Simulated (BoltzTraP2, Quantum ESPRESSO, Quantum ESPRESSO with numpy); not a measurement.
# Band extrema and thermoelectric coefficients of ZrSe2, part 4 of 5

Aim: where do the bands of ZrSe2 have their extrema, how heavy are electrons and holes, and what Seebeck coefficient follows?

Quantum ESPRESSO 7.5; DFT PBE, scalar-relativistic, plane waves, PseudoDojo norm-conserving pseudopotentials.

So far, gap on the ground-state mesh (eV): step 2 (a first look on a coarse mesh) 0.361; step 3 (ground state) 0.370.

The database entry behind the starting cell differs from later determinations by our own check (c about 0.8 % long), so it need not match the best structure at ambient conditions.

## 7. Curvature at the band edges

Central differences along 13 directions give the curvature at each extremum. Two step lengths are used, which the caption names.

bands.in reads:

```
 &control
  verbosity = 'high'
    calculation='bands',
    prefix='x',
    outdir='./tmp',
    pseudo_dir='./pseudo',
 /
 &system
  nbnd = 31
    ibrav=0,
    nat=3,
    ntyp=2,
    ecutwfc=86.0,
    occupations='fixed',
 /
 &electrons
  diago_full_acc = .true.
  diago_thr_init = 1.0d-9
    conv_thr=1.0d-12,
    mixing_beta=0.7,
    electron_maxstep=100,
 /
ATOMIC_SPECIES
 Zr     91.2240  Zr.upf
 Se     78.9710  Se.upf
CELL_PARAMETERS angstrom
     3.798000000    0.000000000    0.000000000
    -1.899000000    3.289164000    0.000000000
     0.000000000    0.000000000    6.192000000
ATOMIC_POSITIONS crystal
 Zr     0.000000000   0.000000000   0.000000000
 Se     0.333333000   0.666667000   0.250000000
 Se     0.666667000   0.333333000   0.750000000
K_POINTS crystal
 159
   0.000000000 -0.500000000 -0.500000000 1
   0.024178819 -0.512089409 -0.500000000 1
   0.000000000 -0.479060532 -0.500000000 1
   0.000000000 -0.500000000 -0.460580504 1
   0.017097007 -0.493742063 -0.500000000 1
   0.017097007 -0.523354944 -0.500000000 1
   0.017097007 -0.508548503 -0.472126207 1
   0.017097007 -0.508548503 -0.527873793 1
      [... 151 more points cut here ...]
```

The run is started by

```console
$ OMP_NUM_THREADS=1 mpirun -n 8 pw.x -nk 8 -in bands.in > bands.out
```

What it wrote:

```text
[banner, memory and clock lines left out]
Program PWSCF v.7.5

     Atomic positions and unit cell read from directory:
     ./tmp/x.save/

     Message from routine setup:
     using ibrav=0 with symmetry is DISCOURAGED, use correct ibrav instead

     G-vector sticks info

     bravais-lattice index     =            0
     lattice parameter (alat)  =       7.1772  a.u.
     unit-cell volume          =     521.9970 (a.u.)^3
     number of atoms/cell      =            3
     number of atomic types    =            2
     number of electrons       =        44.00
     number of Kohn-Sham states=           31
     kinetic-energy cutoff     =      86.0000  Ry
     charge density cutoff     =     344.0000  Ry
     Exchange-correlation= PBE
                           (   1   4   3   4   0   0   0)

     celldm(1)=   7.177180  celldm(2)=   0.000000  celldm(3)=   0.000000
     celldm(4)=   0.000000  celldm(5)=   0.000000  celldm(6)=   0.000000

     crystal axes: (cart. coord. in units of alat)
               a(1) = (   1.000000   0.000000   0.000000 )
               a(2) = (  -0.500000   0.866025   0.000000 )
               a(3) = (   0.000000   0.000000   1.630332 )

     reciprocal axes: (cart. coord. in units 2 pi/alat)
               b(1) = (  1.000000  0.577350 -0.000000 )
               b(2) = (  0.000000  1.154701  0.000000 )
               b(3) = (  0.000000 -0.000000  0.613372 )

     PseudoPot. # 1 for Zr read from file:
     ./pseudo/Zr.upf
     Pseudo is Norm-conserving + core correction, Zval = 12.0
     Using radial grid of 1622 points,  6 beta functions with:
                l(1) =   0
                l(2) =   0
                l(3) =   1
                l(4) =   1
                l(5) =   2
                l(6) =   2

     PseudoPot. # 2 for Se read from file:
     ./pseudo/Se.upf
     Pseudo is Norm-conserving + core correction, Zval = 16.0
     Using radial grid of 1214 points,  6 beta functions with:
                l(1) =   0
                l(2) =   0
                l(3) =   1
                l(4) =   1
                l(5) =   2
                l(6) =   2

     atomic species   valence    mass     pseudopotential
     Zr               12.00    91.22400     Zr( 1.00)
     Se               16.00    78.97100     Se( 1.00)

     12 Sym. Ops., with inversion, found

   Cartesian axes

     site n.     atom                  positions (alat units)
         1        Zr     tau(   1) = (   0.0000000   0.0000000   0.0000000  )
         2        Se     tau(   2) = (  -0.0000005   0.5773505   0.4075829  )
         3        Se     tau(   3) = (   0.5000005   0.2886748   1.2227488  )

   Crystallographic axes

     site n.     atom                  positions (cryst. coord.)
         1        Zr     tau(   1) = (  0.0000000  0.0000000  0.0000000  )
         2        Se     tau(   2) = (  0.3333330  0.6666670  0.2500000  )
         3        Se     tau(   3) = (  0.6666670  0.3333330  0.7500000  )

     number of k points=   159
                       cart. coord. in units 2pi/alat
        k(    1) = (   0.0000000  -0.5773504  -0.3066860), wk =   0.0125786
        k(    2) = (   0.0241788  -0.5773504  -0.3066860), wk =   0.0125786
        k(    3) = (   0.0000000  -0.5531715  -0.3066860), wk =   0.0125786
        k(    4) = (   0.0000000  -0.5773504  -0.2825072), wk =   0.0125786
        k(    5) = (   0.0170970  -0.5602533  -0.3066860), wk =   0.0125786
        k(    6) = (   0.0170970  -0.5944474  -0.3066860), wk =   0.0125786
        [...]

                       cryst. coord.
        k(    1) = (   0.0000000  -0.5000000  -0.5000000), wk =   0.0125786
        k(    2) = (   0.0241788  -0.5120894  -0.5000000), wk =   0.0125786
        k(    3) = (   0.0000000  -0.4790605  -0.5000000), wk =   0.0125786
        k(    4) = (   0.0000000  -0.5000000  -0.4605805), wk =   0.0125786
        k(    5) = (   0.0170970  -0.4937421  -0.5000000), wk =   0.0125786
        k(    6) = (   0.0170970  -0.5233549  -0.5000000), wk =   0.0125786
        [...]

     Dense  grid:    56217 G-vectors     FFT dimensions: (  45,  45,  72)

     Dynamical RAM for                 wfc:       3.33 MB

     Dynamical RAM for     wfc (w. buffer):       3.33 MB

     Dynamical RAM for           str. fact:       1.72 MB

     Dynamical RAM for           local pot:       0.00 MB

     Dynamical RAM for          nlocal pot:       5.79 MB

     Dynamical RAM for                qrad:       2.98 MB

     Dynamical RAM for          rho,v,vnew:       5.91 MB

     Dynamical RAM for           G-vectors:       3.65 MB

     Dynamical RAM for          h,s,v(r/c):       0.18 MB

     Dynamical RAM for          <psi|beta>:       0.03 MB

     Dynamical RAM for                 psi:       6.65 MB

     Dynamical RAM for                hpsi:       6.65 MB

     Dynamical RAM for      wfcinit/wfcrot:       6.67 MB

     The potential is recalculated from file :
     ./tmp/x.save/charge-density

     Starting wfcs are   28 randomized atomic wfcs +    3 random wfcs

     Band Structure Calculation
     Davidson diagonalization with overlap

     Computing kpt #:     1  of    20 on this pool

     Computing kpt #:     2  of    20 on this pool

     Computing kpt #:     3  of    20 on this pool

     Computing kpt #:     4  of    20 on this pool

     Computing kpt #:     5  of    20 on this pool

     Computing kpt #:     6  of    20 on this pool

     Computing kpt #:     7  of    20 on this pool

     Computing kpt #:     8  of    20 on this pool

     Computing kpt #:     9  of    20 on this pool

     Computing kpt #:    10  of    20 on this pool

     Computing kpt #:    11  of    20 on this pool

     Computing kpt #:    12  of    20 on this pool

     Computing kpt #:    13  of    20 on this pool

     Computing kpt #:    14  of    20 on this pool

     Computing kpt #:    15  of    20 on this pool

     Computing kpt #:    16  of    20 on this pool

     Computing kpt #:    17  of    20 on this pool

     Computing kpt #:    18  of    20 on this pool

     Computing kpt #:    19  of    20 on this pool

     Computing kpt #:    20  of    20 on this pool

     ethr =  1.00E-09,  avg # of iterations = 33.6

     End of band structure calculation

          k = 0.0000-0.5774-0.3067 (  7020 PWs)   bands (ev):

   -40.3790 -37.8831 -37.8827 -37.8826 -37.8804 -37.8731 -37.8729 -37.8727
   -37.8726 -37.8678 -37.8678 -18.5146 -18.3944 -18.3699  -3.2362  -2.7693
     4.4014   5.5000   6.4112   6.5732   8.0340   8.1145   9.4653  11.5996
    11.9294  13.5823  14.0990  14.4614  15.4613  16.3730  19.2457

          k = 0.0242-0.5774-0.3067 (  7008 PWs)   bands (ev):

   -40.3790 -37.8831 -37.8827 -37.8826 -37.8804 -37.8731 -37.8729 -37.8727
   -37.8726 -37.8678 -37.8678 -18.5142 -18.3944 -18.3706  -3.2337  -2.7704
     4.4082   5.4986   6.4123   6.5748   8.0000   8.1064   9.4909  11.5991
    11.9233  13.5611  14.1310  14.4739  15.4652  16.4031  19.2241

          k = 0.0000-0.5532-0.3067 (  7010 PWs)   bands (ev):

   -40.3791 -37.8831 -37.8827 -37.8826 -37.8804 -37.8731 -37.8729 -37.8727
   -37.8726 -37.8678 -37.8678 -18.5138 -18.3946 -18.3697  -3.2366  -2.7745
     4.4123   5.4936   6.4134   6.5847   8.0318   8.1071   9.4705  11.5983
    11.9253  13.5795  14.1063  14.4534  15.4461  16.4150  19.2599

          k = 0.0000-0.5774-0.2825 (  7014 PWs)   bands (ev):

   -40.3790 -37.8831 -37.8827 -37.8826 -37.8804 -37.8731 -37.8729 -37.8727
   -37.8726 -37.8678 -37.8678 -18.5146 -18.3944 -18.3699  -3.2351  -2.7707
     4.4032   5.5048   6.4134   6.5728   8.0296   8.0968   9.4714  11.5997
    11.9297  13.5900  14.0982  14.4703  15.4478  16.4194  19.2178

     [... levels at further points cut ...]
          k = 0.0279 0.0427-0.0271 (  7047 PWs)   bands (ev):

   -40.3884 -37.8831 -37.8831 -37.8830 -37.8830 -37.8731 -37.8731 -37.8727
   -37.8727 -37.8682 -37.8680 -18.4386 -18.3339 -18.3311  -4.1088  -2.8827
     4.4625   6.3306   6.3709   8.8298   8.9412   9.0569  10.2062  10.2212
    10.7288  13.2903  13.4152  13.9821  14.3966  18.0137  18.1566

     XML data file, pseudopotentials, collected wavefunctions
```

Elapsed: 37 s, on 8 MPI ranks of AMD EPYC 7R43, shared host; peak memory 0.08 GiB.

Numbers from this step:

```
gap                             : 0.3657 eV
least direct gap at the extrema : 1.117 eV
```

Principal masses from central differences at 0.008 and 0.03 1/Å; none where several bands meet, where no mass tensor could be fitted or where the gap at the point is too small for a parabola; 0.04 and 0.08 1/Å away from Γ, where the plane-wave count jumps with k. Band extrema:

| band | point | k1 | k2 | k3 | valleys in the zone | degeneracy | E - E_VBM (eV) | direct gap there (eV) | m1 (m_e) | m2 (m_e) | m3 (m_e) | DOS mass of one valley (m_e) | conductivity mass (m_e) | non-parabolicity (1/eV) |
| --- | --- | --- | --- | --- | --- | --- | --- | --- | --- | --- | --- | --- | --- | --- |
| conduction | L | 0 | -0.5 | -0.5 | 3 | 1 | 0.3657 | 1.351 | 0.236 | 0.676 | 2.56 | 0.742 | 0.491 | - |
| conduction | A | 0 | 0 | -0.5 | 1 | 2 | 1.015 | 1.245 | - | - | - | - | - | - |
| valence | (0,0.06,0) | 0 | 0.0611 | 0.0013 | 6 | 1 | 0 | 1.117 | 0.192 | 2.39 | 36.1 | 2.55 | 0.531 | - |

Cartesian directions of the cell. Directional masses, by row:

| band | point | branch from the edge | offset from the edge (eV) | m along 100 (m_e) | m along 010 (m_e) | m along 001 (m_e) | m along 110 (m_e) | m along 101 (m_e) | m along 011 (m_e) | m along 111 (m_e) |
| --- | --- | --- | --- | --- | --- | --- | --- | --- | --- | --- |
| conduction | L | 1 | 0 | 0.238 | 1.17 | 1 | 0.391 | 0.38 | 2.59 | 0.595 |
| conduction | A | 1 | 0 | 0.446 | 0.473 | 14.1 | 0.46 | 0.874 | 0.982 | 0.636 |
| conduction | A | 2 | 0 | 0.294 | 0.283 | 14.1 | 0.288 | 0.554 | 0.518 | 0.437 |
| valence | (0,0.06,0) | 1 | 0 | 20.8 | 2.32 | 0.193 | 4.6 | 0.384 | 0.386 | 0.576 |

The refined gap is 0.366 eV, 4 meV under the value on the ground-state mesh, which misses an extremum.

## 8. Transport from the interpolated bands

The bands are interpolated by star functions and summed on a fine mesh. With rigid bands and one relaxation time τ, the Seebeck coefficient is free of τ and the conductivities scale with it.

This step: DFT PBE, scalar-relativistic, plane waves, PseudoDojo norm-conserving pseudopotentials (Quantum ESPRESSO with numpy post-processing).

This step gave:

* hole density-of-states mass at 300 K: 1.97 m_e, all valleys
* electron density-of-states mass at 300 K: 1.68 m_e, all valleys; rough where light
* gap used: 0.3657 eV

Rigid bands, constant relaxation time; rows that the mesh does not resolve are left out; y agrees with x. Transport, by row, the first 40 of 48 rows:

| T (K) | doping (cm^-3, + holes) | mu - E_VBM (eV) | S x (uV/K) | S z (uV/K) | sigma/tau x (1/(Ω m s)) | sigma/tau z (1/(Ω m s)) | kappa_e/tau x (W/(m K s)) | kappa_e/tau z (W/(m K s)) | S² sigma/tau x (W/(m K² s)) | S² sigma/tau z (W/(m K² s)) | R_H, B along z (cm³/C) | Lorenz number (1e-8 V²/K²) | conductivity mass (m_e) | minority/majority carriers | mean S with tau ~ 1/DOS (uV/K) |
| --- | --- | --- | --- | --- | --- | --- | --- | --- | --- | --- | --- | --- | --- | --- | --- |
| 300 | -1.00e21 | 0.5398 | -75 | -30 | 5.91e19 | 9.85e18 | 4.18e14 | 6.10e13 | 3.32e11 | 8.85e9 | -0.00266 | 2.33 | 0.66 | 5.90e-11 | -27.3 |
| 300 | -3.00e20 | 0.4492 | -119.5 | -88.9 | 1.88e19 | 4.83e18 | 1.30e14 | 2.65e13 | 2.69e11 | 3.81e10 | -0.0099 | 2.25 | 0.598 | 6.60e-9 | -62.8 |
| 300 | -1.00e20 | 0.3961 | -185.8 | -161.8 | 6.51e18 | 1.91e18 | 4.20e13 | 9.66e12 | 2.25e11 | 4.99e10 | -0.0312 | 2.09 | 0.567 | 1.50e-7 | -126.4 |
| 300 | -3.00e19 | 0.3549 | -277.4 | -255.9 | 1.99e18 | 6.12e17 | 1.23e13 | 2.96e12 | 1.53e11 | 4.01e10 | -0.106 | 2 | 0.553 | 2.50e-6 | -215.8 |
| 300 | -1.00e19 | 0.3234 | -368.3 | -347.4 | 6.67e17 | 2.08e17 | 4.05e12 | 1.01e12 | 9.05e10 | 2.51e10 | -0.318 | 1.97 | 0.548 | 2.60e-5 | -305.8 |
| 300 | -3.00e18 | 0.2912 | -470.5 | -447.3 | 2.01e17 | 6.30e16 | 1.22e12 | 3.84e11 | 4.44e10 | 1.26e10 | -1.06 | 2.03 | 0.546 | 3.00e-4 | -407.4 |
| 300 | -1.00e18 | 0.2626 | -563.7 | -518.1 | 6.71e16 | 2.14e16 | 4.40e11 | 3.62e11 | 2.13e10 | 5.75e9 | -3.17 | 2.66 | 0.544 | 0.0027 | -497.2 |
| 300 | -1.00e17 | 0.208 | -678.7 | 116.1 | 8.52e15 | 5.51e15 | 3.29e11 | 1.05e12 | 3.92e9 | 74200000 | -23.2 | 25.2 | - | 0.18 | -423.8 |
| 300 | 1.00e17 | 0.1639 | 45.4 | 660.2 | 3.36e15 | 1.66e16 | 7.26e11 | 4.04e11 | 6930000 | 7.25e9 | 2.51 | 26.5 | - | 0.18 | 492.2 |
| 300 | 1.00e18 | 0.1093 | 588.8 | 522.4 | 1.56e16 | 1.33e17 | 2.60e11 | 5.62e11 | 5.40e9 | 3.62e10 | 11.6 | 2.2 | 0.517 | 0.0027 | 522.4 |
| 300 | 3.00e18 | 0.0807 | 511.5 | 428.5 | 4.64e16 | 3.96e17 | 3.76e11 | 1.57e12 | 1.21e10 | 7.27e10 | 3.99 | 1.58 | 0.519 | 3.00e-4 | 431.2 |
| 300 | 1.00e19 | 0.0483 | 409.5 | 324.9 | 1.57e17 | 1.31e18 | 1.12e12 | 5.25e12 | 2.64e10 | 1.38e11 | 1.2 | 1.54 | 0.52 | 2.50e-5 | 327.7 |
| 300 | 3.00e19 | 0.0162 | 314.4 | 230.7 | 4.96e17 | 3.85e18 | 3.52e12 | 1.62e13 | 4.91e10 | 2.05e11 | 0.4 | 1.6 | 0.524 | 2.40e-6 | 232.8 |
| 300 | 1.00e20 | -0.0288 | 211 | 130.5 | 1.96e18 | 1.19e19 | 1.42e13 | 5.77e13 | 8.72e10 | 2.02e11 | 0.122 | 1.82 | 0.535 | 1.30e-7 | 129.8 |
| 300 | 3.00e20 | -0.0978 | 127.9 | 59.3 | 8.54e18 | 2.84e19 | 6.12e13 | 1.75e14 | 1.40e11 | 9.99e10 | 0.043 | 2.18 | 0.558 | 3.00e-9 | 52.3 |
| 300 | 1.00e21 | -0.2321 | 61.9 | 25.1 | 4.43e19 | 5.66e19 | 3.03e14 | 4.01e14 | 1.69e11 | 3.56e10 | 0.0111 | 2.31 | 0.582 | 4.90e-12 | 26 |
| 600 | -1.00e21 | 0.5206 | -129.3 | -67.5 | 5.77e19 | 8.31e18 | 7.07e14 | 8.19e13 | 9.64e11 | 3.79e10 | -0.00261 | 2.02 | 0.684 | 6.60e-6 | -72.1 |
| 600 | -3.00e20 | 0.4155 | -205.8 | -147.8 | 1.81e19 | 3.65e18 | 2.28e14 | 3.31e13 | 7.66e11 | 7.97e10 | -0.00935 | 2.05 | 0.638 | 1.70e-4 | -130.7 |
| 600 | -1.00e20 | 0.3437 | -287.6 | -221.4 | 6.16e18 | 1.40e18 | 8.08e13 | 2.23e13 | 5.09e11 | 6.88e10 | -0.0288 | 2.24 | 0.618 | 0.002 | -206.6 |
| 600 | -3.00e19 | 0.2768 | -374.7 | -195.7 | 1.92e18 | 5.21e17 | 3.77e13 | 3.92e13 | 2.70e11 | 1.99e10 | -0.0915 | 4.38 | 0.596 | 0.024 | -269.3 |
| 600 | -1.00e19 | 0.2264 | -395.6 | 91.1 | 7.92e17 | 3.76e17 | 4.42e13 | 5.34e13 | 1.24e11 | 3.12e9 | -0.187 | 12.1 | - | 0.16 | -187.8 |
| 600 | -3.00e18 | 0.195 | -313.9 | 283.2 | 5.00e17 | 4.63e17 | 6.09e13 | 4.48e13 | 4.93e10 | 3.72e10 | -0.167 | 19 | - | 0.54 | -1.3 |
| 600 | -1.00e18 | 0.1844 | -255.6 | 321.5 | 4.46e17 | 5.27e17 | 6.69e13 | 4.03e13 | 2.91e10 | 5.45e10 | -0.105 | 20.4 | - | 0.81 | 72.6 |
| 600 | -1.00e17 | 0.1796 | -223.2 | 334.5 | 4.28e17 | 5.64e17 | 6.93e13 | 3.83e13 | 2.13e10 | 6.31e10 | -0.0636 | 20.8 | - | 0.98 | 105.2 |
| 600 | 1.00e17 | 0.1785 | -215.5 | 337 | 4.24e17 | 5.72e17 | 6.98e13 | 3.78e13 | 1.97e10 | 6.50e10 | -0.0532 | 20.8 | - | 0.98 | 112.2 |
| 600 | 1.00e18 | 0.1736 | -179 | 346.7 | 4.10e17 | 6.15e17 | 7.19e13 | 3.59e13 | 1.31e10 | 7.39e10 | -0.00223 | 20.9 | - | 0.81 | 142.5 |
| 600 | 3.00e18 | 0.1631 | -90.9 | 359.9 | 3.91e17 | 7.25e17 | 7.48e13 | 3.20e13 | 3.23e9 | 9.39e10 | 0.129 | 20.1 | - | 0.54 | 200.1 |
| 600 | 1.00e19 | 0.1313 | 172.8 | 355.5 | 4.32e17 | 1.25e18 | 6.87e13 | 2.50e13 | 1.29e10 | 1.57e11 | 0.476 | 12.8 | - | 0.16 | 291.9 |
| 600 | 3.00e19 | 0.0797 | 340.6 | 293.1 | 8.63e17 | 3.10e18 | 4.23e13 | 3.10e13 | 1.00e11 | 2.66e11 | 0.385 | 3.99 | 0.538 | 0.023 | 279.5 |
| 600 | 1.00e20 | 0.0083 | 290.6 | 197.3 | 2.88e18 | 9.52e18 | 4.65e13 | 8.50e13 | 2.44e11 | 3.70e11 | 0.131 | 1.94 | 0.554 | 0.0018 | 191.6 |
| 600 | 3.00e20 | -0.0769 | 200.8 | 114.8 | 1.02e19 | 2.43e19 | 1.32e14 | 2.49e14 | 4.11e11 | 3.21e11 | 0.0417 | 1.91 | 0.567 | 1.20e-4 | 108.5 |
| 600 | 1.00e21 | -0.2217 | 106.8 | 53.2 | 4.42e19 | 5.41e19 | 5.44e14 | 6.86e14 | 5.04e11 | 1.53e11 | 0.0109 | 2.08 | 0.593 | 2.10e-6 | 51.5 |
| 900 | -1.00e21 | 0.4918 | -166.9 | -96.7 | 5.54e19 | 6.95e18 | 9.14e14 | 1.11e14 | 1.55e12 | 6.50e10 | -0.00257 | 1.83 | 0.718 | 4.80e-4 | -109.1 |
| 900 | -3.00e20 | 0.3651 | -253 | -140.6 | 1.74e19 | 2.97e18 | 3.47e14 | 1.27e14 | 1.12e12 | 5.88e10 | -0.00872 | 2.41 | 0.675 | 0.008 | -170.8 |
| 900 | -1.00e20 | 0.2745 | -305.5 | -3.4 | 6.52e18 | 1.72e18 | 2.88e14 | 2.14e14 | 6.09e11 | 19300000 | -0.0209 | 5.95 | - | 0.072 | -167.3 |
| 900 | -3.00e19 | 0.2083 | -251.1 | 203 | 3.40e18 | 1.96e18 | 4.13e14 | 2.02e14 | 2.14e11 | 8.07e10 | -0.0172 | 13 | - | 0.37 | -19.8 |
| 900 | -1.00e19 | 0.1825 | -176.8 | 249.3 | 2.86e18 | 2.37e18 | 4.72e14 | 1.76e14 | 8.94e10 | 1.47e11 | 0.00261 | 15.4 | - | 0.71 | 64.2 |
| 900 | -3.00e18 | 0.1731 | -140.9 | 259.6 | 2.74e18 | 2.58e18 | 4.90e14 | 1.67e14 | 5.44e10 | 1.74e11 | 0.0137 | 15.8 | - | 0.9 | 93.2 |
| 900 | -1.00e18 | 0.1703 | -129.9 | 262 | 2.71e18 | 2.64e18 | 4.94e14 | 1.64e14 | 4.57e10 | 1.81e11 | 0.0172 | 15.9 | - | 0.97 | 101.1 |
| 900 | -1.00e17 | 0.1691 | -124.8 | 263 | 2.70e18 | 2.67e18 | 4.96e14 | 1.63e14 | 4.20e10 | 1.85e11 | 0.0188 | 15.9 | - | 1 | 104.6 |

Mean of the diagonal. Seebeck coefficient against p-type doping:

| p-type doping (cm^-3) | 300 K (μV/K) | 600 K (μV/K) | 900 K (μV/K) |
| --- | --- | --- | --- |
| 1.0e17 | 250 | -31.3 | 5.3 |
| 1.0e18 | 567 | -3.8 | 9 |
| 3.0e18 | 484 | 59.4 | 17.3 |
| 1.0e19 | 381 | 234 | 46.8 |
| 3.0e19 | 286 | 325 | 126 |
| 1.0e20 | 184 | 260 | 237 |
| 3.0e20 | 105 | 172 | 206 |
| 1.0e21 | 49.6 | 88.9 | 120 |

The density of states has structure finer than the step of the table below, so its rows give means over 0.1 eV, whole bins alone (the curve runs from -1.5 to 1.86 eV). Peaks (eV: height): -1.40: 3.4, 1.26: 3.19, 1.68: 2.35.

Table of density of states by energy, zero at the valence-band maximum; means over each step:

| energy (eV) | density of states (states/eV/cell) |
| --- | --- |
| -1.4 | 3.24 |
| -1.3 | 3.08 |
| -1.2 | 3.09 |
| -1.1 | 2.88 |
| -1.0 | 2.37 |
| -0.9 | 1.79 |
| -0.8 | 1.47 |
| -0.7 | 1.22 |
| -0.6 | 1.02 |
| -0.5 | 0.885 |
| -0.4 | 0.744 |
| -0.3 | 0.625 |
| -0.2 | 0.471 |
| -0.1 | 0.279 |
| 0.0 | 0.104 |
| 0.1 | 0 |
| 0.2 | 0 |
| 0.3 | 3.0e-4 |
| 0.4 | 0.195 |
| 0.5 | 0.601 |
| 0.6 | 1.16 |
| 0.7 | 1.32 |
| 0.8 | 1.46 |
| 0.9 | 1.63 |
| 1.0 | 1.96 |
| 1.1 | 2.71 |
| 1.2 | 2.86 |
| 1.3 | 2.42 |
| 1.4 | 1.75 |
| 1.5 | 1.66 |
| 1.6 | 1.81 |
| 1.7 | 1.71 |
| 1.8 | 1.29 |

The hot, lightly doped rows show conduction by both carriers. Its onset is set by the gap, which a semilocal level does not get right.

Settings: bands on 18×18×10 points, 1868 star functions (5 a point), sums on 99×99×50; no shift of the gap.

The thermal density-of-states mass of electrons, 1.7 mₑ, agrees with 1.5 mₑ from the curvature and the valley count.

(Part 4 of 5 ends here.)

[Launcher and loader lines and one remark on files are left out of these logs.]

[Logs are printed without paths, hosts, clocks, repeated set-up lines and the standing remarks that a program may print on its own settings, such as how far it seeks lower states.]

[Hosts, paths, dates, database ids (printed as entryN), source tags and the programs' standing remarks are cut or masked in the printed files.]
